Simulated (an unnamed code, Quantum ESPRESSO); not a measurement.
**AlAs (F-43m): Raman and infrared activity**

Which lines does AlAs (F-43m) show in Raman and infrared spectra?

Method: DFT LDA, scalar-relativistic, plane waves, PseudoDojo norm-conserving pseudopotentials, in Quantum ESPRESSO 8.0 development, patched.

This is a report of a sequence of runs, with most program output left out.

### 1. The structure

It takes space group F-43m (No. 216, cubic). Conventional cell: a = 5.661 Å, b = 5.661 Å, c = 5.661 Å, α = 90.00°, β = 90.00°, γ = 90.00°. Nearest to Al lie 4 As at 2.45 Å. Nearest to As lie 4 Al at 2.45 Å. Farther neighbours are not listed.

### 2. A first look

A cheap run with smearing and empty bands tells whether the crystal has a gap, which decides between fixed occupations and smearing later on.

File probe.in:

```
 &control
    calculation='scf',
    prefix='x',
    outdir='./tmp',
    pseudo_dir='./pseudo',
    tprnfor=.true.,
    tstress=.true.,
    verbosity='high',
 /
 &system
    ibrav=0,
    nat=2,
    ntyp=2,
    ecutwfc=80.0,
    occupations='smearing',
    smearing='gaussian',
    degauss=0.01,
 /
 &electrons
    conv_thr=1.0d-07,
    mixing_beta=0.7,
    electron_maxstep=100,
 /
ATOMIC_SPECIES
 Al     26.9815  Al.upf
 As     74.9216  As.upf
CELL_PARAMETERS angstrom
    -2.830400000    0.000000000    2.830400000
     0.000000000    2.830400000    2.830400000
    -2.830400000    2.830400000    0.000000000
ATOMIC_POSITIONS crystal
 Al     0.000000000   0.000000000   0.000000000
 As     0.250000000   0.250000000   0.250000000
K_POINTS automatic
 6 6 6 0 0 0
```

Command:

```bash
> OMP_NUM_THREADS=1 mpirun -n 4 pw.x -nk 4 -in probe.in > probe.out
```

Hardware: 4 MPI ranks of Arm Neoverse V1, shared host.

Read from the output:

```
volume per atom   : 22.67 Å³
pressure          : -1.522 GPa
gap on the k-mesh : 1.349 eV
```

A gap of 1.3 eV opens on this mesh, so the crystal is taken as an insulator; the start stands at -1.5 GPa.

### 3. Relaxing the cell and atoms

The relaxation runs at a cutoff a fifth above that of the response, since stress converges more slowly with the basis than frequencies do. Forces and stress are brought to rest with tight thresholds.

File relax.in:

```
 &control
    calculation='vc-relax',
    prefix='x',
    outdir='./tmp',
    pseudo_dir='./pseudo',
    tprnfor=.true.,
    tstress=.true.,
    forc_conv_thr=2.0d-05,
    etot_conv_thr=1.0d-07,
    nstep=40,
 /
 &system
    ibrav=0,
    nat=2,
    ntyp=2,
    ecutwfc=96,
    occupations='fixed',
    nbnd=11,
 /
 &electrons
    conv_thr=1.0d-11,
    mixing_beta=0.7,
    electron_maxstep=100,
 /
 &ions
 /
 &cell
    press_conv_thr=0.2,
 /
ATOMIC_SPECIES
 Al     26.9815  Al.upf
 As     74.9216  As.upf
CELL_PARAMETERS angstrom
    -2.830400000    0.000000000    2.830400000
     0.000000000    2.830400000    2.830400000
    -2.830400000    2.830400000    0.000000000
ATOMIC_POSITIONS crystal
 Al     0.000000000   0.000000000   0.000000000
 As     0.250000000   0.250000000   0.250000000
K_POINTS automatic
 8 8 8 0 0 0
```

Command:

```bash
> OMP_NUM_THREADS=1 mpirun -n 4 pw.x -nk 4 -in relax.in > relax.out
```

Hardware: 4 MPI ranks.

Relaxation path:

| step | energy less that of the first step (eV) | largest force (eV/Å) | pressure (GPa) | volume (Å³) |
| --- | --- | --- | --- | --- |
| 1 | 0.0000 | 0.0000 | -1.41 | 45.35 |
| 2 | -0.0024 | 0.0000 | -0.90 | 45.02 |
| 3 | -0.0039 | 0.0000 | -0.11 | 44.54 |
| 4 | -0.0039 | 0.0000 | 0.00 | 44.47 |
| 5 | -0.0039 | 0.0000 | 0.00 | 44.47 |
| 6 | -0.0039 | 0.0000 | 0.00 | 44.47 |

| conventional cell, symmetrised | before | after | change |
| --- | --- | --- | --- |
| a (Å) | 5.661 | 5.624 | -0.6 % |
| b (Å) | 5.661 | 5.624 | -0.6 % |
| c (Å) | 5.661 | 5.624 | -0.6 % |
| volume (Å³/atom) | 22.67 | 22.24 | -1.9 % |

The relaxed structure:

```
CELL_PARAMETERS angstrom
-2.81204 0.00000 2.81204
0.00000 2.81204 2.81204
-2.81204 2.81204 0.00000
ATOMIC_POSITIONS crystal
Al 0.00000 0.00000 0.00000
As 0.25000 0.25000 0.25000
```

The last row of the table of steps is pw.x's closing run on a basis chosen anew for the final cell, so its energy can jump.

This step gave:

```yaml
volume_per_atom: 22.24 Å³
pressure: 0 GPa
gap_on_the_k_mesh: 1.322 eV
```

The volume changes by -1.9 % from the cell with which this run began.

### 4. Ground state

The response is built on this ground state, so it is converged far tighter than an energy would need. With a gap, occupations are fixed, which also allows the response to an electric field.

File scf.in:

```
 &control
    calculation='scf',
    prefix='x',
    outdir='./tmp',
    pseudo_dir='./pseudo',
    tprnfor=.true.,
    tstress=.true.,
 /
 &system
    ibrav=0,
    nat=2,
    ntyp=2,
    ecutwfc=80.0,
    occupations='fixed',
    nbnd=11,
 /
 &electrons
    conv_thr=1.0d-12,
    mixing_beta=0.7,
    electron_maxstep=100,
 /
ATOMIC_SPECIES
 Al     26.9815  Al.upf
 As     74.9216  As.upf
CELL_PARAMETERS angstrom
    -2.812041434    0.000000000    2.812041434
     0.000000000    2.812041434    2.812041434
    -2.812041434    2.812041434    0.000000000
ATOMIC_POSITIONS crystal
 Al     0.000000000   0.000000000   0.000000000
 As     0.250000000   0.250000000   0.250000000
K_POINTS automatic
 8 8 8 0 0 0
```

Command:

```bash
> OMP_NUM_THREADS=1 mpirun -n 4 pw.x -nk 4 -in scf.in > scf.out
```

This step gave:

```
pressure : -0.12 GPa
```

The cell stands at -0.12 GPa, close enough for phonons.

### 5. Linear response at Γ

At q = 0 one unit cell holds all displacements; symmetry groups them into irreducible representations that are solved one by one. The response to a field gives ε∞ and the Born charges, which polar modes need. Third-order response adds the Raman tensors.

File ph.in:

```
phonons
 &inputph
    prefix='x',
    outdir='./tmp',
    fildyn='g.dyn',
    tr2_ph=1.0d-18,
    epsil=.true.,
    lraman=.true.,
    elop=.true.,
 /
0.000000000000 0.000000000000 0.000000000000
```

Command:

```bash
> OMP_NUM_THREADS=1 mpirun -n 4 ph.x -nk 4 -in ph.in > ph.out
```

Numbers from this step:

```yaml
miss_of_the_charge_sum_rule: 0.08371 e
largest_acoustic_frequency_at_the_zone_centre_before_the_sum_rule: -2.39 cm⁻¹
highest_optical_zone_centre_mode_no_lo_to_term: 359.0 cm⁻¹
lowest_optical_zone_centre_mode: 359.0 cm⁻¹
mean_high_frequency_dielectric_constant: 9.946
largest_born_charge_in_size_third_of_the_trace: 2.199 e
```

Born charge (rows field, columns displacement), before the sum rule (e), principal values of the symmetric part by kind of site:

| atom | atoms with these values | low | middle | high | mean |
| --- | --- | --- | --- | --- | --- |
| Al1 | 1 | 2.11 | 2.11 | 2.11 | 2.11 |
| As2 | 1 | -2.20 | -2.20 | -2.20 | -2.20 |

In full for As2:

```
-2.20  0.00  0.00
 0.00 -2.20  0.00
 0.00  0.00 -2.20
```

High-frequency dielectric tensor:

```
9.95 0.00 0.00
0.00 9.95 0.00
0.00 0.00 9.95
```

The acoustic modes at Γ come out as far as 2.4 cm⁻¹ from zero, where they should vanish, a small numerical error; the Born charges miss their sum rule by 0.084 e, too much: mesh or cutoff is short for the field response.

### 6. Modes with the sum rule

A rigid shift of the crystal must cost nothing, but grids and finite bases break this; the acoustic sum rule is imposed before the matrix is diagonalised again. With Born charges the intensities follow, and the static dielectric tensor.

File dynmat.in:

```
 &input
    fildyn='g.dyn',
    asr='simple',
    fileig='dynmat.eig',
    lperm=.true.,
 /
```

Command:

```bash
> dynmat.x -in dynmat.in > dynmat.out
```

Numbers from this step:

* mean static dielectric constant: 11.96

Unit eigenvectors of the mass-weighted matrix after the sum rule; no LO-TO term. The modes at Γ (shares of kinetic energy by element, %):

| mode | frequency (cm⁻¹) | symmetry | Al % | As % |
| --- | --- | --- | --- | --- |
| 1 | 0.0 | acoustic | 26 | 74 |
| 2 | 0.0 | acoustic | 26 | 74 |
| 3 | 0.0 | acoustic | 26 | 74 |
| 4 | 359.0 | T2 | 74 | 26 |
| 5 | 359.0 | T2 | 74 | 26 |
| 6 | 359.0 | T2 | 74 | 26 |

Displacements in mode 5 (359.0 cm⁻¹), the largest set to 1:
```
Al1  0.00  1.00  0.00
As2  0.00 -0.36  0.00
```

Degenerate modes summed, no LO-TO term. Lines of the infrared spectrum (strongest = 100):

| position (cm⁻¹) | lines merged | label | IR intensity, relative |
| --- | --- | --- | --- |
| 359 | 3 | T2 | 100 |

Degenerate modes summed. Lines of the Raman spectrum (strongest = 100):

| position (cm⁻¹) | lines merged | label | Raman activity, relative |
| --- | --- | --- | --- |
| 359 | 3 | T2 | 100 |

Static dielectric tensor (ions relaxed, fixed cell):

```
11.96  0.00  0.00
 0.00 11.96  0.00
 0.00  0.00 11.96
```

The rule moves no optical mode by more than 0.1 cm⁻¹.

### 7. Sum rules set otherwise: a sum rule for molecules or wires on a crystal

This rule also removes rotations, which suits wires and not a crystal; it is tried to see the harm.

File dynmat.in:

```
 &input
    fildyn='g.dyn',
    asr='one-dim',
    fileig='dynmat.eig',
    lperm=.true.,
 /
```

Command:

```bash
> dynmat.x -in dynmat.in > dynmat.out
```

Hardware: 1 thread.

The program raised no error, yet the settings are not those of a careful run.

The fault: a sum rule for molecules or wires on a crystal; 1 optical mode is projected out to zero frequency, as if it were a rotation, and the static dielectric tensor is spoilt.

For a crystal the rule has to be 'simple' or 'crystal'.

Zone-centre frequencies as printed; negative means imaginary. Modes:

| mode | frequency (cm⁻¹) |
| --- | --- |
| 1 | 0 |
| 2 | 0 |
| 3 | 0 |
| 4 | 0 |
| 5 | 358.9 |
| 6 | 358.9 |

### 8. Modes along a direction of q (1 0 0)

A longitudinal polar mode sets up a macroscopic field that stiffens it; the term hangs on the direction from which q goes to zero.

File dynmat.in:

```
 &input
    fildyn='g.dyn',
    asr='simple',
    fileig='dynmat.eig',
    q(1)=1.0,
    q(2)=0.0,
    q(3)=0.0,
 /
```

Command:

```bash
> dynmat.x -in dynmat.in > dynmat.out
```

Read from the output:

```
highest mode moved by the LO-TO term : 393.6 cm⁻¹
```

Zone-centre frequencies as printed; negative means imaginary. Modes:

| mode | frequency (cm⁻¹) |
| --- | --- |
| 1 | 0 |
| 2 | 0 |
| 3 | 0 |
| 4 | 359 |
| 5 | 359 |
| 6 | 393.6 |

The field moves one mode, from 359 to 394 cm⁻¹; the others stay.

### 9. A second program

A second program on the same cell, potentials, cutoff and meshes tests the implementation of the phonon response, not its convergence. Its field response is summed in its own way. Its k mesh is centred on Γ.

This step: DFT LDA, scalar-relativistic, plane waves, PseudoDojo norm-conserving pseudopotentials (unnamed code).

File input.yaml:

```yaml
crystal:
  lattice:
    - [-2.812041434, 0.0, 2.812041434]
    - [0.0, 2.812041434, 2.812041434]
    - [-2.812041434, 2.812041434, 0.0]
  atoms:
    - { symbol: Al, position: [0.0, 0.0, 0.0] }
    - { symbol: As, position: [0.25, 0.25, 0.25] }
kpoints:
  mp_grid: { grid: [8, 8, 8] }
hamiltonian:
  xc: lda
  pseudopotentials: { kind: nc, accuracy: standard }
scf:
  occupations: { method: fixed }
output:
  eigenvalues: true
basis:
  ecutwfc: 1088.455
phonons:
  method: dfpt
  dielectric: true
  rigid_motions: translations
  raman: true
```

Command:

```bash
> dft run input.yaml --threads 4 --pin off --max-ram 8192MiB --backend cpu --events-out ev --progress --plain --runs-dir out
```

Run time: 1.8 min. Hardware: 4 threads; peak memory 1.1 GiB; 6.9 min of CPU time.

Read from the output:

```
sum-rule residual before enforcement             : 4.54e-4 eV/Å²
miss of the charge sum rule                      : 0.001359 e
estimated error of the dielectric tensor         : 0.03080
estimated error of the Born charges              : 0.01648 e
mean high-frequency dielectric constant          : 9.394
largest Born charge in size (third of the trace) : 2.132 e
mean static dielectric constant                  : 11.36
highest mode moved by the LO-TO term             : 394.8 cm⁻¹
```

Transverse modes. Lines of the infrared spectrum (strongest = 100):

| position (cm⁻¹) | label | IR intensity ((D/Å)²/amu), degenerate modes summed, relative |
| --- | --- | --- |
| 359 | T2 | 100 |

Activity x (w_L - w)^4 (n + 1)/w, 532 nm, 300 K. Raman lines, with heights relative to the strongest:

| position (cm⁻¹) | label | Stokes intensity, strongest 100 |
| --- | --- | --- |
| 359 | T2 | 100 |

The log warns that the force constants on this k mesh are to be taken as unconverged.

### 10. The two compared: QE PseudoDojo and the unnamed code, PseudoDojo

Numbers from this step:

| Quantity | Value |
| --- | --- |
| root-mean-square difference | 0 cm⁻¹ |
| largest difference | 0 cm⁻¹ |

Frequencies side by side, by row:

| q (reciprocal lattice) | mode | QE PseudoDojo (cm⁻¹) | unnamed code, PseudoDojo (cm⁻¹) |
| --- | --- | --- | --- |
| 0 0 0 | 1 | 0 | 0 |
| 0 0 0 | 2 | 0 | 0 |
| 0 0 0 | 3 | 0 | 0 |
| 0 0 0 | 4 | 359 | 359 |
| 0 0 0 | 5 | 359 | 359 |
| 0 0 0 | 6 | 359 | 359 |

The two runs side by side. Further quantities:

| quantity | QE PseudoDojo | unnamed code, PseudoDojo |
| --- | --- | --- |
| mean ε∞ | 9.946 | 9.394 |
| largest Born charge in size (e; the first before, the second after the charge sum rule) | 2.199 | 2.132 |
| summed IR intensity ((D/Å)²/amu) | 16.23 | 15.86 |
| summed Raman activity (Å⁴/amu) | 237.2 | 211.4 |

At the zone centre the largest difference (acoustic modes at Γ apart) is 0.003 % of the highest mode; the summed Raman activity differs by 12 %.

### 11. What came out

| Item | Value |
| --- | --- |
| space group after relaxation | F-43m |
| volume per atom | 22.2 Å³ |
| gap on the k-mesh | 1.32 eV |
| highest optical zone-centre mode (no LO-TO term) | 359.0 cm⁻¹ |
| highest mode moved by the LO-TO term (probably not converged in the k mesh) | 393.6 cm⁻¹ |
| mean high-frequency dielectric constant (probably not converged in the k mesh) | 9.95 |
| largest Born charge in size (third of the trace) (probably not converged in the k mesh) | 2.20 e |
| mean static dielectric constant (probably not converged in the k mesh) | 12.0 |
| imaginary optical modes at the zone centre (no q mesh in this session) | none |
| largest difference from the unnamed code, PseudoDojo | 0 cm⁻¹ |

In words: The largest Raman activity of AlAs (F-43m) lies at 359 cm⁻¹ and the strongest infrared line at 359 cm⁻¹ (transverse modes). At the LDA level the optical modes of AlAs (F-43m) at the zone centre (no LO-TO term) lie at 359 cm⁻¹. Along the directions run, the highest mode that the macroscopic field moves lies at 394 cm⁻¹. Lattice motion raises the mean dielectric constant from 9.946 to 11.96. The Born charges miss their sum rule by 0.084 e, a sign that the k mesh or the cutoff is short for the field response. The Raman intensities rest on static tensors of the transverse modes; green light lies near or above this gap, where resonance changes them. ε∞, the Born charges and what follows from them are probably not converged in the k mesh. The Lyddane-Sachs-Teller relation holds: (ωLO/ωTO)² is 1.20 and ε₀/ε∞ is 1.20. QE PseudoDojo and the unnamed code, PseudoDojo agree to 0.01 cm⁻¹ (0.003 % of the highest mode compared) on all solved modes but the acoustic ones at Γ, without the LO-TO term. The highest LO mode, which hangs on the field response, is 394 against 395 cm⁻¹. The mean ε∞ is 9.946 against 9.394. These are harmonic frequencies at zero temperature: anharmonic shifts and linewidths and thermal expansion are left out. The unnamed code's log warns that force constants on this k mesh are to be taken as unconverged, an error that the frequencies of both programs share. The build is a development version in which the Raman tensors of release 7.5 are mended; dynmat.x leaves out the electro-optic term of LO lines.

[Host names and launcher messages were left out of these logs when they were recorded.]

[Logs are printed without paths, hosts, clocks, repeated set-up lines and the standing remarks that a program may print on its own settings, such as how far it seeks lower states.]

[Hosts, paths, dates, database ids (printed as entryN), source tags and the programs' standing remarks are cut or masked in the printed files.]
